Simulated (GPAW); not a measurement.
## Dielectric function and optical constants of BaZrO3

Wanted: where BaZrO3 starts to absorb, how strongly, and its refractive index.

Main program and level: GPAW 26.7.0; DFT, revPBE, plane-wave PAW (GPAW data sets), scalar-relativistic, RPA, optical limit.

Report form: the programs' logs are mostly left out.

**1. The structure**

It takes space group Pm-3m (No. 221, cubic). The conventional cell has a = 4.191 Å, b = 4.191 Å, c = 4.191 Å, α = 90.00°, β = 90.00°, γ = 90.00°. Nearest to Ba lie 12 O at 2.96 Å. Nearest to Zr lie 6 O at 2.10 Å. Nearest to O lie 2 Zr at 2.10 Å and 4 Ba at 2.96 Å. Farther neighbours and most contacts between anions are not listed.

**2. Ground state**

The self-consistent density comes first; it also tells whether there is a gap, which decides the occupations and the need for a Drude term.

This step: DFT, revPBE, plane-wave PAW (GPAW data sets), scalar-relativistic, ground state (GPAW 26.7.0).

gs.py reads:

```python
from ase import Atoms
from ase.dft.bandgap import bandgap
from gpaw import GPAW, PW, FermiDirac

atoms = Atoms(['Ba', 'Zr', 'O', 'O', 'O'],
              cell=[[4.19134000, 0.00000000, 0.00000000],
                    [0.00000000, 4.19134000, 0.00000000],
                    [0.00000000, 0.00000000, 4.19134000]],
              scaled_positions=[[0.00000000, 0.00000000, 0.00000000],
                                [0.50000000, 0.50000000, 0.50000000],
                                [0.50000000, 0.50000000, 0.00000000],
                                [0.50000000, 0.00000000, 0.50000000],
                                [0.00000000, 0.50000000, 0.50000000]],
              pbc=[True, True, True])
atoms.calc = GPAW(mode=PW(400), xc='revPBE', kpts={'size': (5, 5, 5), 'gamma': True},
                  occupations=FermiDirac(0.05), maxiter=150, txt='gs.txt')
print('energy (eV)', atoms.get_potential_energy())
print('Fermi level (eV)', atoms.calc.get_fermi_level())
print('valence electrons', atoms.calc.get_number_of_electrons())
print('gap (eV)', bandgap(atoms.calc, output=None)[0])
print('direct gap (eV)', bandgap(atoms.calc, direct=True, output=None)[0])
atoms.calc.write('gs.gpw')
```

Started as:

```
> OMP_NUM_THREADS=1 python gs.py
```

The job ended after 6.4 s (1 thread of Arm Neoverse V2, shared host; peak memory 0.15 GiB).

Read-outs, printed or worked out from the files:

* energy: -34.04 eV
* Fermi energy: 8.351 eV
* gap on the k-mesh: 3.318 eV
* direct gap on the mesh: 3.426 eV
* electrons: 40

There is a gap, 3.32 eV on this mesh (points off the mesh can give less), so no carriers' term is needed.

**3. Bands for the response**

The response needs many more empty bands than the density does.

This step: DFT, revPBE, plane-wave PAW (GPAW data sets), scalar-relativistic, bands at fixed density (GPAW 26.7.0).

nscf.py reads:

```python
from ase.dft.bandgap import bandgap
from gpaw import GPAW, FermiDirac

calc = GPAW('gs.gpw').fixed_density(kpts={'size': (6, 6, 6), 'gamma': True}, nbands=52, convergence={'bands': 46},
                                    occupations=FermiDirac(0.001), txt='nscf.txt')
print('gap (eV)', bandgap(calc, output=None)[0])
print('direct gap (eV)', bandgap(calc, direct=True, output=None)[0])
print('top band over the Fermi level (eV)', min(calc.get_eigenvalues(kpt=k)[45] for k in range(len(calc.get_ibz_k_points()))) - calc.get_fermi_level())
calc.write('full.gpw', mode='all')
```

Started as:

```
> OMP_NUM_THREADS=1 python nscf.py
```

Wall time 20 s (1 thread); peak memory 0.18 GiB.

Read-outs, printed or worked out from the files:

- gap on the k-mesh: 3.192 eV

**4. Dielectric function, RPA**

Transitions between filled and empty bands, summed over the zone, give the optical response, so mesh, band count and broadening shape it.

The induced potential is part of this response.

This step: DFT, revPBE, plane-wave PAW (GPAW data sets), scalar-relativistic, RPA, optical limit (GPAW 26.7.0).

df.py reads:

```python
from gpaw.response.df import DielectricFunction

df = DielectricFunction('full.gpw', frequencies={'type': 'nonlinear', 'domega0': 0.03, 'omega2': 8},
                        ecut=80,
                        eta=0.1,
                        nbands=46,
                        txt='df.txt')
for direction in ['x']:
    df.get_dielectric_function(xc='RPA', direction=direction, filename=f'df_{direction}.csv')
```

Started as:

```
> OMP_NUM_THREADS=1 python df.py
```

The job ended after 8 s (1 thread; peak memory 0.63 GiB).

Numbers from this step:

```
electronic dielectric constant ε∞, mean over x, y and z (by symmetry where fewer were run) : 4.551
centre of weight of the strongest loss peak in the window                                  : 12.59 eV
```

Some rows of df_x.csv (energy; Re and Im without local fields; Re and Im with them):

```text
0.000000, 4.803784, 0.000000, 4.550499, 0.000000
0.555532, 4.826130, 0.008131, 4.571354, 0.007586
1.143969, 4.901544, 0.017834, 4.641674, 0.016617
1.768324, 5.052150, 0.031280, 4.781814, 0.029062
2.431988, 5.328082, 0.054542, 5.037455, 0.050372
3.138794, 5.896729, 0.129386, 5.559026, 0.117672
3.893091, 6.726675, 0.867661, 6.319369, 0.771824
4.699832, 8.404614, 2.366397, 7.853185, 1.953759
5.564682, 6.161229, 3.189909, 5.947124, 2.972525
6.494155, 2.158405, 6.620019, 2.852996, 7.197424
7.495775, 5.235211, 4.925554, 4.736522, 4.675616
8.578281, 1.940612, 4.048630, 1.525172, 3.726789
9.751884, -0.667136, 4.910137, -0.491298, 4.909884
11.028587, -1.571233, 2.786566, -1.764715, 2.885160
12.422601, 0.115339, 0.845851, -0.227416, 0.865182
13.950874, 1.150524, 1.693893, 0.609223, 1.704656
15.633783, 2.032887, 1.882431, 1.204869, 1.054063
17.496047, 1.180839, 3.359144, 0.810215, 1.491357
19.567954, -1.822445, 2.198531, 0.890810, 1.364004
```

The Im ε, E ∥ x has structure finer than the step of the table below, so its rows give means over 0.5 eV, whole bins alone (the curve runs from 0 to 19.9 eV). Peaks (eV: height): 5.03: 4.96, 6.28: 7.77, 7.73: 6.90, 9.22: 6.15, 13.95: 1.70.

Sum at mesh points, not converged in k; values under the direct gap are tails of Lorentzian lines. Im ε, E ∥ x against photon energy; means over each step:

```csv
photon energy (eV),"Im ε, E ∥ x"
0.5,0.00683
1.0,0.0143
1.5,0.0233
2.0,0.0354
2.5,0.0542
3.0,0.0987
3.5,0.385
4.0,0.806
4.5,1.41
5.0,4.00
5.5,3.21
6.0,6.02
6.5,6.87
7.0,3.42
7.5,5.01
8.0,6.11
8.5,3.92
9.0,4.65
9.5,5.39
10.0,4.45
10.5,3.92
11.0,2.71
11.5,1.54
12.0,1.15
12.5,0.765
13.0,0.689
13.5,1.24
14.0,1.47
14.5,0.992
15.0,1.11
15.5,1.07
16.0,1.33
16.5,1.19
17.0,1.36
17.5,1.48
18.0,1.33
18.5,1.33
19.0,1.23
19.5,1.40
```

The reflectivity at normal incidence, E ∥ x has structure finer than the step of the table below, so its rows give means over 0.5 eV, whole bins alone (the curve runs from 0 to 19.9 eV). Peaks (eV: height): 4.93: 26.7, 6.60: 32.6, 8.09: 31.9, 9.75: 33.1, 10.59: 39.5, 11.18: 43.7, 14.04: 13.6.

Sum at mesh points, not converged in k. The reflectivity at normal incidence, E ∥ x by photon energy; means over each step:

photon energy (eV), reflectivity at normal incidence, E ∥ x (%) and a bar from the least value:
```
      0.5       13.1 #######
      1.0       13.3 #######
      1.5       13.6 ########
      2.0       14.1 ########
      2.5       14.8 #########
      3.0       16.0 ##########
      3.5       17.5 ###########
      4.0       19.0 ############
      4.5       21.7 ###############
      5.0       24.8 ##################
      5.5       21.4 ###############
      6.0       28.9 #####################
      6.5       30.9 #######################
      7.0       18.5 ############
      7.5       23.9 #################
      8.0       30.1 ######################
      8.5       22.5 ###############
      9.0       23.0 ################
      9.5       30.5 #######################
     10.0       30.5 ######################
     10.5       37.1 ############################
     11.0       39.0 ##############################
     11.5       38.1 #############################
     12.0       30.1 ######################
     12.5       19.8 #############
     13.0        4.8 
     13.5        6.5 #
     14.0       11.4 ######
     14.5        7.0 ##
     15.0        5.7 #
     15.5        5.4 #
     16.0        7.3 ##
     16.5        6.1 #
     17.0        7.0 ##
     17.5        8.7 ###
     18.0        8.0 ###
     18.5        7.6 ##
     19.0        6.4 #
     19.5        7.9 ###
```

The loss function −Im 1/ε at q → 0, E ∥ x has structure finer than the step of the table below, so its rows give means over 0.5 eV, whole bins alone (the curve runs from 0 to 19.9 eV). Peaks (eV: height): 12.59: 1.58, 14.31: 0.781, 18.74: 0.599.

Sum at mesh points, not converged in k; values under the direct gap are tails of Lorentzian lines. Loss function −Im 1/ε at q → 0, E ∥ x against energy loss; means over each step:

```
energy loss (eV)  loss function −Im 1/ε at q → 0, E ∥ x
             0.5                                 3.3e-4
             1.0                                 6.7e-4
             1.5                                0.00105
             2.0                                0.00149
             2.5                                0.00210
             3.0                                0.00331
             3.5                                 0.0108
             4.0                                 0.0191
             4.5                                 0.0248
             5.0                                 0.0633
             5.5                                 0.0699
             6.0                                 0.0679
             6.5                                  0.132
             7.0                                  0.186
             7.5                                  0.113
             8.0                                  0.154
             8.5                                  0.231
             9.0                                  0.174
             9.5                                  0.184
            10.0                                  0.224
            10.5                                  0.229
            11.0                                  0.284
            11.5                                  0.457
            12.0                                  0.738
            12.5                                   1.27
            13.0                                  0.804
            13.5                                  0.461
            14.0                                  0.607
            14.5                                  0.718
            15.0                                  0.511
            15.5                                  0.509
            16.0                                  0.484
            16.5                                  0.490
            17.0                                  0.428
            17.5                                  0.492
            18.0                                  0.544
            18.5                                  0.512
            19.0                                  0.481
            19.5                                  0.488
```

The Im ε, E ∥ x has structure finer than the step of the table below, so its rows give means over 1 eV, whole bins alone (the curve runs from 0 to 19.9 eV). Peaks (eV: height): without local fields 5.0: 5.56, 6.1: 8.10, 7.7: 7.12, 9.2: 6.54, 19.1: 4.00; with local fields 5.0: 4.96, 6.3: 7.77, 7.7: 6.90, 9.2: 6.15, 14.0: 1.70.

Sum at mesh points, not converged in k; values under the direct gap are tails of Lorentzian lines. Table of Im ε, E ∥ x by photon energy; means over each step:

```csv
photon energy (eV),without local fields,with local fields
1,0.0156,0.0145
2,0.0390,0.0362
3,0.146,0.132
4,0.896,0.789
5,3.71,3.30
6,5.91,5.62
7,3.92,4.30
8,5.75,5.58
9,5.04,4.65
10,4.73,4.66
11,2.54,2.62
12,1.13,1.14
13,0.793,0.752
14,1.42,1.37
15,1.39,1.06
16,2.03,1.22
17,2.77,1.37
18,3.33,1.34
19,3.41,1.33
```

At chosen wavelengths:

| wavelength (nm) | n | k | R (%) | 1/α |
| --- | --- | --- | --- | --- |
| 1550 | 2.14 | 0.003 | 13.2 | 47 µm |
| 633 | 2.20 | 0.008 | 14.1 | 6.5 µm |
| 532 | 2.23 | 0.010 | 14.6 | 4.1 µm |
| 450 | 2.29 | 0.015 | 15.3 | 2.4 µm |
| 365 | 2.43 | 0.061 | 17.4 | 478 nm |
| 248 | 2.81 | 0.863 | 26.3 | 23 nm |
| 193 | 2.37 | 1.533 | 30.9 | 10 nm |

Below the direct gap, k and the depth come from the tails of the Lorentzian lines, not from transitions.

Rows near the edge hang on the gap, which this functional as a rule makes too small, and phonon-assisted absorption is left out.

**5. Results**

```
electronic dielectric constant ε∞, mean over x, y and z (by symmetry where fewer were run) (RPA) : 4.55
centre of weight of the strongest loss peak in the window, first axis                            : 12.6 eV
```

What this shows: At this level (revPBE, RPA) BaZrO3 has ε∞ = 4.55 and n = 2.14 at 1550 nm. On the mesh the gap is 3.19 eV and the least direct gap 3.43 eV, so on this mesh the band edges lie at different points. Local fields change the static value along x from 4.80 to 4.55 (-5 %). Excitons and phonon-assisted transitions are missing; revPBE gaps are as a rule too small, which pulls the onset down and ε∞ up. Spin-orbit coupling is left out although heavy atoms are present. In this version of GPAW the matrix elements of the optical limit are incomplete, which can lower ε − 1 by up to a tenth where first-row anions or d states rule, and shift it by more in d metals. The sum runs over mesh points 0.25 Å⁻¹ apart with no interpolation, so peaks are partly noise of the mesh and static values carry its error.

[Machine, clock and banner lines and Python warnings are left out of the logs.]

[Logs are printed without paths, hosts, clocks, repeated set-up lines and the standing remarks that a program may print on its own settings, such as how far it seeks lower states.]

[Hosts, paths, dates, database ids (printed as entryN), source tags and the programs' standing remarks are cut or masked in the printed files.]
